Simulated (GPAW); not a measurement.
# Dielectric function and optical constants of ZnS, part 2 of 2

Wanted: where ZnS starts to absorb, how strongly, and its refractive index. The cell comes from an older database entry, whose edges can differ from later determinations, mostly by under a per cent.

GPAW 26.7.0; DFT, PBE, plane-wave PAW (GPAW data sets), scalar-relativistic, RPA, optical limit.

So far. Step 2 (Ground state): There is a gap, 2.11 eV on this mesh (points off the mesh can give less), so no carriers' term is needed.

The database entry behind the starting cell differs from later determinations by our own check (about 0.1 % short), so it need not match the best structure at ambient conditions.

## (4) Dielectric function, RPA (continued)

Some rows of df_x.csv (energy; Re and Im without local fields; Re and Im with them):

```text
0.000000, 6.265161, -0.000000, 5.595619, 0.000000
0.619237, 6.335308, 0.046918, 5.658552, 0.042191
1.279498, 6.591224, 0.117110, 5.889860, 0.106716
1.984998, 7.212149, 0.370510, 6.461069, 0.354646
2.740552, 7.771096, 1.162849, 6.907921, 1.138708
3.551683, 8.687999, 2.088797, 7.589168, 1.974143
4.424758, 8.450082, 5.813114, 7.202159, 5.357033
5.367152, 8.656858, 6.614388, 6.606461, 5.542408
6.387465, -0.428553, 10.127325, -0.163909, 8.453799
7.495775, -0.566447, 8.179370, 0.472089, 5.673208
8.703980, -2.304202, 4.499584, -1.001092, 3.991570
10.026223, -1.448543, 2.606513, -0.839981, 2.358767
11.479449, -1.265212, 1.780553, -0.678221, 1.828868
13.084136, -0.881633, 1.102537, -0.545446, 1.289642
14.865263, -0.473487, 0.604407, -0.310612, 0.732313
16.853625, -0.069513, 0.461460, 0.095495, 0.484333
19.087623, 0.159778, 0.378116, 0.347196, 0.489791
21.615770, 0.300926, 0.201430, 0.363002, 0.306634
24.500258, 0.474217, 0.142761, 0.531181, 0.228432
27.822136, 0.599663, 0.087252, 0.618760, 0.169823
31.689054, 0.689757, 0.076382, 0.659514, 0.126178
```

Values under the direct gap are tails of Lorentzian lines. Table of Im ε, E ∥ x by photon energy; read off at these points:

| photon energy (eV) | Im ε, E ∥ x |
| --- | --- |
| 0.0 | 0 |
| 1.0 | 0.0747 |
| 2.0 | 0.368 |
| 3.0 | 1.40 |
| 4.0 | 3.60 |
| 5.0 | 5.14 |
| 6.0 | 9.86 |
| 6.2 | 10.0 |
| 7.0 | 5.55 |
| 8.0 | 5.44 |
| 9.0 | 4.03 |
| 10.0 | 2.37 |
| 11.0 | 2.07 |
| 12.0 | 1.61 |
| 13.0 | 1.31 |
| 14.0 | 1.04 |
| 15.0 | 0.701 |
| 16.0 | 0.564 |
| 17.0 | 0.473 |
| 18.0 | 0.456 |
| 19.0 | 0.476 |
| 20.0 | 0.440 |
| 21.0 | 0.359 |
| 22.0 | 0.274 |
| 23.0 | 0.263 |
| 24.0 | 0.225 |
| 25.0 | 0.236 |
| 26.0 | 0.201 |
| 27.0 | 0.172 |
| 28.0 | 0.172 |
| 29.0 | 0.174 |
| 30.0 | 0.153 |
| 31.0 | 0.133 |
| 32.0 | 0.120 |
| 33.0 | 0.0921 |
| 34.0 | 0.0734 |
| 35.0 | 0.0685 |
| 36.0 | 0.0679 |

Re ε, E ∥ x against photon energy:

photon energy (eV), Re ε, E ∥ x and a bar from the least value:
```
        0       5.60 ######################
        1       5.77 ######################
        2       6.47 #########################
        3       7.14 ###########################
        4       8.06 ##############################
        5       5.95 #######################
        6       3.99 #################
        7       0.67 ######
        8      -0.10 ###
        9      -1.10 
       10      -0.88 #
       11      -0.90 #
       12      -0.65 #
       13      -0.56 ##
       14      -0.48 ##
       15      -0.28 ###
       16      -0.07 ###
       17       0.11 ####
       18       0.26 ####
       19       0.35 #####
       20       0.28 #####
       21       0.33 #####
       22       0.40 #####
       23       0.45 #####
       24       0.50 #####
       25       0.54 #####
       26       0.55 #####
       27       0.58 ######
       28       0.62 ######
       29       0.61 ######
       30       0.64 ######
       31       0.65 ######
       32       0.66 ######
       33       0.68 ######
       34       0.71 ######
       35       0.73 ######
       36       0.75 ######
```

Table of refractive index n and extinction k by photon energy:

| photon energy (eV) | n | k |
| --- | --- | --- |
| 0 | 2.37 | 0 |
| 1 | 2.40 | 0.0155 |
| 2 | 2.55 | 0.0723 |
| 3 | 2.68 | 0.261 |
| 4 | 2.91 | 0.620 |
| 5 | 2.63 | 0.977 |
| 6 | 2.70 | 1.82 |
| 7 | 1.77 | 1.57 |
| 8 | 1.63 | 1.66 |
| 9 | 1.24 | 1.62 |
| 10 | 0.907 | 1.31 |
| 11 | 0.822 | 1.26 |
| 12 | 0.737 | 1.09 |
| 13 | 0.657 | 0.997 |
| 14 | 0.578 | 0.902 |
| 15 | 0.487 | 0.719 |
| 16 | 0.499 | 0.565 |
| 17 | 0.546 | 0.433 |
| 18 | 0.626 | 0.365 |
| 19 | 0.686 | 0.347 |
| 20 | 0.635 | 0.346 |
| 21 | 0.640 | 0.281 |
| 22 | 0.667 | 0.205 |
| 23 | 0.698 | 0.188 |
| 24 | 0.721 | 0.156 |
| 25 | 0.752 | 0.157 |
| 26 | 0.756 | 0.133 |
| 27 | 0.771 | 0.111 |
| 28 | 0.797 | 0.108 |
| 29 | 0.790 | 0.110 |
| 30 | 0.803 | 0.0955 |
| 31 | 0.810 | 0.0819 |
| 32 | 0.815 | 0.0733 |
| 33 | 0.826 | 0.0558 |
| 34 | 0.841 | 0.0436 |
| 35 | 0.856 | 0.0400 |
| 36 | 0.864 | 0.0393 |

Table of reflectivity at normal incidence, E ∥ x by photon energy; read off at these points:

| photon energy (eV) | reflectivity at normal incidence, E ∥ x (%) |
| --- | --- |
| 0.0 | 16.5 |
| 1.0 | 17.0 |
| 2.0 | 19.0 |
| 3.0 | 21.3 |
| 4.0 | 25.7 |
| 5.0 | 25.5 |
| 6.0 | 36.5 |
| 6.3 | 40.0 |
| 7.0 | 30.1 |
| 8.0 | 32.7 |
| 8.5 | 37.5 |
| 9.0 | 35.2 |
| 9.3 | 38.2 |
| 10.0 | 32.1 |
| 11.0 | 32.9 |
| 12.0 | 30.0 |
| 13.0 | 29.7 |
| 14.0 | 30.0 |
| 15.0 | 28.6 |
| 16.0 | 22.3 |
| 17.0 | 15.2 |
| 18.0 | 9.84 |
| 19.0 | 7.39 |
| 20.0 | 9.05 |
| 21.0 | 7.52 |
| 22.0 | 5.42 |
| 23.0 | 4.33 |
| 24.0 | 3.43 |
| 25.0 | 2.79 |
| 26.0 | 2.49 |
| 27.0 | 2.06 |
| 28.0 | 1.63 |
| 29.0 | 1.75 |
| 30.0 | 1.47 |
| 31.0 | 1.30 |
| 32.0 | 1.20 |
| 33.0 | 1.00 |
| 34.0 | 0.798 |
| 35.0 | 0.648 |
| 36.0 | 0.573 |

Values under the direct gap are tails of Lorentzian lines. Table of Im ε, E ∥ x by photon energy; read off at these points:

| photon energy (eV) | without local fields | with local fields |
| --- | --- | --- |
| 0 | 0 | 0 |
| 2 | 0.384 | 0.368 |
| 4 | 3.88 | 3.60 |
| 6 | 12.7 | 9.86 |
| 8 | 7.03 | 5.44 |
| 10 | 2.60 | 2.37 |
| 12 | 1.51 | 1.61 |
| 14 | 0.850 | 1.04 |
| 16 | 0.482 | 0.564 |
| 18 | 0.395 | 0.456 |
| 20 | 0.279 | 0.440 |
| 22 | 0.196 | 0.274 |
| 24 | 0.133 | 0.225 |
| 26 | 0.112 | 0.201 |
| 28 | 0.0870 | 0.172 |
| 30 | 0.0742 | 0.153 |
| 32 | 0.0735 | 0.120 |
| 34 | 0.0520 | 0.0734 |
| 36 | 0.0571 | 0.0679 |

Optical constants at common wavelengths, from n + ik = √ε:

| wavelength (nm) | n | k | R (%) | 1/α |
| --- | --- | --- | --- | --- |
| 1550 | 2.39 | 0.012 | 16.8 | 10 µm |
| 1064 | 2.42 | 0.019 | 17.2 | 4.4 µm |
| 633 | 2.54 | 0.065 | 18.9 | 769 nm |
| 532 | 2.61 | 0.134 | 20.0 | 316 nm |
| 405 | 2.70 | 0.279 | 21.5 | 116 nm |
| 365 | 2.72 | 0.343 | 22.0 | 85 nm |
| 308 | 2.91 | 0.635 | 25.8 | 39 nm |

Below the direct gap, k and the depth come from the tails of the Lorentzian lines, not from transitions.

Rows near the edge hang on the gap, which this functional as a rule makes too small, and phonon-assisted absorption is left out.

## (5) Outcome

```yaml
electronic_dielectric_constant_eps_infinity_mean_over_x_y_and_z_by_symmetry_where_fewer_were_run_rpa: 5.60
main_peak_of_im_epsilon_first_axis: 6.16 eV
centre_of_weight_of_the_strongest_loss_peak_in_the_window_first_axis: 18.1 eV
```

What this shows: At this level (PBE, RPA) ZnS has ε∞ = 5.60 and n = 2.39 at 1550 nm, and Im ε peaks at 6.2 eV. On the mesh the gap is 2.11 eV and the least direct gap 2.11 eV. Local fields change the static value along x from 6.27 to 5.60 (-11 %). Distinct maxima of Im ε, read by a parabola through the highest points, lie at 4.52 eV (5.5) and 6.16 eV (10). Excitons and phonon-assisted transitions are missing; PBE gaps are as a rule too small, which pulls the onset down and ε∞ up. The sum runs over mesh points, so small or evenly spaced maxima can still be ripples of the mesh. In this version of GPAW the matrix elements of the optical limit are incomplete, which can lower ε − 1 by up to a tenth where first-row anions or d states rule, and shift it by more in d metals.

Measured cost of the runs behind these results (GPAW, PBE, ZnS, 2 atoms, cutoff 500 eV), all on 1 thread of Arm Neoverse V2, shared host:

| run | k-mesh | local-field cutoff | wall time |
| --- | --- | --- | --- |
| SCF | 9×9×9 | – | 6.4 s |
| states at fixed density | 15×15×15 | – | 1.8 min |
| dielectric function | 15×15×15 | 60 eV | 11 s |

Each time is that of one step. Some steps read the files of earlier runs, which need not all be listed here.

[Machine, clock and banner lines and Python warnings are left out of the logs.]

[Logs are printed without paths, hosts, clocks, repeated set-up lines and the standing remarks that a program may print on its own settings, such as how far it seeks lower states.]

[Hosts, paths, dates, database ids (printed as entryN), source tags and the programs' standing remarks are cut or masked in the printed files.]
